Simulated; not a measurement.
# GaN (F-43m): H_i (antibonding, by N), q = 0, part 2 of 2

How does the lattice of GaN (F-43m) respond to H_i (antibonding, by N) at charge 0, and which states lie at the filling edge? The model is a cell of 54 host atoms with 1 H put in.

Plane-wave PAW DFT, r2SCAN; relaxation and single points of a defect supercell.

So far: The structure; Relaxing the atoms, r2SCAN.

## (3) Levels and charges at this geometry

Level of this step: plane-wave PAW DFT, r2SCAN; single point of a neutral defect supercell on the structure relaxed with r2SCAN.

This run also reports how far each state near the gap is spread, and the spin density at the nuclei.

The input, q0_M1.point/input.yaml:

```yaml
crystal:
  checkpoint: "../q0_M1.relax.run"
  host: checkpoint
basis:
  ecutwfc: 500
  xc_grid: 2
hamiltonian:
  xc: r2scan
kpoints:
  mp_grid: { grid: [2, 2, 2], shift: [0.5, 0.5, 0.5] }
magnetization:
  spin_polarized: true
  initial_magnetization: 1
  spin_locking: { lock_magnetization: hard }
scf:
  occupations: { method: fixed }
  max_iter: 80
output:
  forces: true
  eigenvalues: true
  charged_corrections:
    epsilon: 6.01
    static_epsilon: 10.56
    defect_position: [0.460735, 0.284462, 0.460735]
  eigenstates: { localisation: true }
  populations: true
  efg: {}
checkpoint:
  read: "../q0_M1.relax.run"
  write: "../q0_M1.point.run"
  compress: false
  write_wavefunctions: false
  write_every: 100000
```

The run is started by

```console
> dft run input.yaml --threads 4 --pin off --max-ram 7536MiB --backend cpu --events-out ev --progress --plain --runs-dir out
```

Numbers of over 12 decimals in the logs are rounded to 6 here.

What it wrote:

```text
[...]
crystal.checkpoint: the structure is that of <dir>, a `relax` run, at its step 7: its result, under r2scan at a charge of 0 e; 55 atoms read, 0 with a starting moment; crystal.structure_sha256 for this input is
[...]
Crystal: 55 atoms, lattice volume = 614.323 Å³
Basis set: ecut = 500 eV, 15593 PW (Γ), exchange–correlation on 144×144×144 points (8 copies of the dense FFT grid, shifted against one another)
Bands: 299, of which v1, the nominal top of the filled ones, is band 244 counted from 1 (243 counted from 0)
Symmetry: 1 space group operations
[...]
k-points: 4 of 8 (time reversal used)
[...]
Stability of the state it starts from, as read at its close in the collinear treatment: not read, because the mixer in use, unlike msr1, does not test its closes by its own steps (another_mixer); its run was given moments
Starting moments: Σ|m| = 1 μB on 55 of 55 sites; this step starts from the density that it was given
[...]
SCF iter   1: F=—  HF=-112774.636996 eV  |F-HF|=—  |Δ(HF+E_count)|=         —  Δρ=5.45e-7 (↑5.39e-7 ↓5.45e-7)  dr2=5.64e-9  dr2_τ=4.44e-11  dr2_m=1.31e-11  M=1.000 μB ∫|m|=1.080 μB  β_m=1.20  ethr=3.66e-12  ⟨swp⟩=3.0  Hψ=5886  notcnv=0
[...]
SCF iter   2: F=-112774.636996 eV  HF=-112774.636996 eV  |F-HF|=1.98e-9  |Δ(HF+E_count)|=   1.94e-9  Δρ=4.17e-7 (↑4.17e-7 ↓4.14e-7)  dr2=3.43e-9  dr2_τ=2.49e-11  dr2_m=1.15e-12  M=1.000 μB ∫|m|=1.080 μB  ethr=1.16e-12  ⟨swp⟩=2.0  Hψ=4364  notcnv=0
SCF 1 converged in 2 iterations: F = -112774.636996 eV  dr2 = 3.43e-9
[...]
this state was not tested for a lower state beside it, because the mixer in use, unlike msr1, does not test its closes by its own steps (another_mixer; see scf.mixing.algorithm and scf.lower_state_search)
SCF converged after 2 iterations
Magnetization: 1.0000 μB (244.0000 up, 243.0000 down)
Absolute magnetization: 1.0448 μB (∫|ρ↑−ρ↓|, with the PAW one-centre terms)
[...]
Per-site moments (μB) at R_I (Å): [(0.00191296, 0.802830), (0.017703, 0.802980), (0.00389924, 0.802902), [... 52 left out ...]
Free energy (F): -112774.636996 eV
[...]
Internal energy: -112774.636996 eV  (E = F + TS)
E sigma→0 (E₀):  -112774.636996 eV
Fermi energy:    12.754843 (↑ 13.211819, ↓ 9.430345) eV
[...]
--- Forces (eV/Å), atoms counted from 1 ---
  atom   1  Ga     0.00021034     0.00006321     0.00026118
  atom   2  N      0.00116799    -0.00026308     0.00114497
  [... 19 atoms left out ...]
  atom  22  N     -0.00214327    -0.00253270    -0.00172697
  [... 1 atom left out ...]
  atom  24  N      0.00288009     0.00150851    -0.00191710
  [... 2 atoms left out ...]
  atom  27  Ga     0.00123716     0.00627959     0.00102527
  atom  28  N     -0.00214521     0.00137059    -0.00173628
  atom  29  Ga    -0.00702560    -0.00137515     0.00149616
  [... 9 atoms left out ...]
  atom  39  Ga     0.00109522     0.00083549    -0.00095707
  atom  40  N     -0.00236562     0.00164774     0.00281673
  atom  41  Ga    -0.00110822     0.00019895    -0.00072540
  [... 3 atoms left out ...]
  atom  45  Ga     0.00127000    -0.00085161    -0.00644339
  [... 9 atoms left out ...]
  atom  55  H     -0.00365796     0.00466698    -0.00437749
  max |Σ_I F_I| component: 2.86e-3 eV/Å
--- PAW observables at the nuclei: V_zz in 10²¹ V/m², potentials from the cell's mean, atoms counted from 1 ---
  [... 42 lines on atoms farther from the defect left out ...]
  atom  22  N  V_zz =    +0.387508   η = 0.2804   by run symmetry: allowed
            electrostatic potential = -518.021532 V   contact ρ = 1411.002979 e/Å³   contact ρ_s (e/Å³): all electrons +0.802368, valence +0.787390
  [... 2 lines on atoms farther from the defect left out ...]
  atom  24  N  V_zz =    +0.409925   η = 0.3179   by run symmetry: allowed
[...]
atom  27  Ga V_zz =    +8.378457   η = 0.3954   by run symmetry: allowed
[...]
atom  28  N  V_zz =    +3.782058   η = 0.0261   by run symmetry: allowed
[...]
atom  29  Ga V_zz =    +8.229398   η = 0.3944   by run symmetry: allowed
[...]
atom  39  Ga V_zz =    -1.047523   η = 0.7731   by run symmetry: allowed
[...]
atom  40  N  V_zz =    +0.409382   η = 0.3145   by run symmetry: allowed
[...]
atom  41  Ga V_zz =    -1.008185   η = 0.7213   by run symmetry: allowed
[...]
atom  45  Ga V_zz =    +8.235993   η = 0.3945   by run symmetry: allowed
[...]
atom  55  H  V_zz =    +3.012193   η = 0.0011   by run symmetry: allowed
[...]
--- Band table (eV; the first three rows and the last of 8) ---
[...]
[... further k-points left out ...]
--- Löwdin populations: 55 sites ---
  site symbol       q [e]    m [muB]
     0     Ga     12.1979     0.0105
     1      N      5.7720     0.0203
  [... 19 atoms left out ...]
    21      N      5.7806     0.0251
  [... 1 atom left out ...]
    23      N      5.7803     0.0252
  [... 2 atoms left out ...]
    26     Ga     12.1903     0.0128
    27      N      5.7806     0.0351
    28     Ga     12.1908     0.0122
  [... 9 atoms left out ...]
    38     Ga     12.2088     0.0105
    39      N      5.7803     0.0252
    40     Ga     12.2089     0.0101
  [... 3 atoms left out ...]
    44     Ga     12.1908     0.0122
  [... 9 atoms left out ...]
    54      H      0.6884     0.0105
  spilling = 0.002251 (of n_electrons = 487.000000)
```

Elapsed: 2.1 min, on 4 threads of Arm Neoverse V1, shared host; peak memory 4.8 GiB.

From eigenstates.tsv, first k-point; energies on the run's zero. The participation number counts the atoms that a state is spread over, of 55; bands count from 0.

| spin | band | energy (eV) | occupation | participation | largest share on | share |
| --- | --- | --- | --- | --- | --- | --- |
| down | 237 | 8.720 | 1.00 | 32.7 | N52 | 0.06 |
| down | 238 | 8.732 | 1.00 | 33.0 | N24 | 0.05 |
| down | 239 | 8.949 | 1.00 | 35.2 | N54 | 0.04 |
| down | 240 | 8.963 | 1.00 | 36.5 | N2 | 0.04 |
| down | 241 | 9.404 | 1.00 | 32.5 | N6 | 0.04 |
| down | 242 | 9.430 | 1.00 | 34.3 | N42 | 0.04 |
| down | 243 | 12.298 | 0.00 | 53.5 | Ga33 | 0.03 |
| down | 244 | 13.807 | 0.00 | 17.5 | Ga33 | 0.18 |
| down | 245 | 14.030 | 0.00 | 50.8 | Ga27 | 0.04 |
| down | 246 | 14.138 | 0.00 | 50.3 | Ga7 | 0.03 |
| down | 247 | 14.160 | 0.00 | 51.2 | Ga33 | 0.03 |
| up | 238 | 8.694 | 1.00 | 33.0 | N24 | 0.04 |
| up | 239 | 8.911 | 1.00 | 35.2 | N54 | 0.04 |
| up | 240 | 8.924 | 1.00 | 36.4 | N2 | 0.04 |
| up | 241 | 9.366 | 1.00 | 32.3 | N6 | 0.04 |
| up | 242 | 9.390 | 1.00 | 34.1 | N42 | 0.04 |
| up | 243 | 12.217 | 1.00 | 52.9 | Ga33 | 0.03 |
| up | 244 | 13.664 | 0.00 | 15.2 | Ga33 | 0.20 |
| up | 245 | 13.965 | 0.00 | 50.5 | Ga27 | 0.04 |
| up | 246 | 14.075 | 0.00 | 50.2 | Ga7 | 0.03 |
| up | 247 | 14.106 | 0.00 | 51.2 | Ga33 | 0.03 |
| up | 248 | 14.221 | 0.00 | 48.9 | Ga33 | 0.05 |

Valence electrons by atom (Löwdin), nearest atoms first, with the excess over far atoms of the same element, which can also hold differences between inequivalent host sites (the log counts sites from 0):

| atom | distance from the centre (Å) | electrons | excess |
| --- | --- | --- | --- |
| H55 | 0.22 | 0.688 | - |
| N28 | 0.82 | 5.781 | 0.008 |
| Ga45 | 2.01 | 12.191 | -0.007 |
| Ga29 | 2.02 | 12.191 | -0.007 |
| Ga27 | 2.02 | 12.190 | -0.008 |
| N40 | 2.41 | 5.780 | 0.008 |
| N22 | 2.42 | 5.781 | 0.008 |
| N24 | 2.42 | 5.780 | 0.008 |

The atoms' spheres hold 0.58 of the 1 μB, none over 0.03 μB.

Contact couplings A = (2/3) μ0 ge μB gN μN ρs / (2S h), for each element's most abundant magnetic isotope:

| atom | isotope | distance from the centre (Å) | contact spin density (e/Å³) | A (MHz) |
| --- | --- | --- | --- | --- |
| Ga33 | 69Ga | 3.03 | 4.2 | 669.6 |
| Ga21 | 69Ga | 4.30 | 1.37 | 218.8 |
| Ga3 | 69Ga | 4.29 | 1.19 | 190.5 |
| Ga19 | 69Ga | 4.30 | 1.19 | 190.5 |
| Ga27 | 69Ga | 2.02 | 0.796 | 127.0 |
| Ga25 | 69Ga | 4.87 | 0.787 | 125.5 |
| Ga9 | 69Ga | 4.87 | 0.787 | 125.5 |
| Ga45 | 69Ga | 2.01 | 0.771 | 122.9 |
| Ga29 | 69Ga | 2.02 | 0.771 | 122.9 |
| Ga31 | 69Ga | 4.37 | 0.768 | 122.4 |

From the caveats of place-levels on the r2SCAN run of this state at a 2×2×2 shifted mesh, each cut to its opening words:

- charge 0 (1 μB): a band-filling correction moves a carrier to the host's band edge, which changes its energy by -1.060 eV
- charge 0 (1 μB): flagged: stability check not made

## (4) Outcome

```json
{
  "charge": "0",
  "total moment": "1.00 μB, locked in the input",
  "energy gained in the first finished relaxation of this state as set up": "1.95 eV, from the start as set up",
  "largest displacement from the places given at the start": "0.21 Å",
  "neighbours of H55": "N 1.04, Ga 2.06, Ga 2.07, Ga 2.07, N 2.28, N 2.28, N 2.28 Å",
  "states at the filling edge": "highest filled above lowest empty"
}
```

In words: At charge 0 the cell relaxes by 1.95 eV from its start (a figure that depends in part on that start) in its first finished relaxation; after the last one (r2SCAN) atoms stand up to 0.21 Å from the places given at the start. place-levels (r2SCAN) holds charge 0 at 1 μB, and puts (+1/0) at 2.21 eV (with band filling) and (0/−1) at 3.37 eV (with band filling) above the valence top, with a gap of 2.17 eV. The energy fell by 1.946 eV from the randomly displaced start; against the sites as typed, H55 ends farthest off, by 0.21 Å, once the mean shift is taken out. Under r2SCAN at a 2×2×2 shifted mesh, the highest filled level lies above the lowest empty one, over k-points or spin channels, which fixed occupations don't describe. Under r2SCAN at a 2×2×2 shifted mesh, the place-levels run that reads this state adds a band-filling term of -1.06 eV, which it does where it finds carriers beyond a band edge of the host. Under r2SCAN the spin or a carrier reads as spread out; as far as it is, those hyperfine couplings shrink as the cell grows and aren't those of a centre alone. Keep in mind: r2SCAN makes the gap too small and tends to spread out bound carriers.

[Logs are printed without paths, hosts, clocks, repeated set-up lines and the standing remarks that a program may print on its own settings, such as how far it seeks lower states.]

[Hosts, paths, dates, database ids (printed as entryN), source tags and the programs' standing remarks are cut or masked in the printed files.]

[A defect's name tells the site on which it was built; relaxed atoms can leave that site.]

[For some hosts the program warned that the k-mesh of the response run may be too coarse for force constants and the static dielectric constant; such warnings are not shown here.]
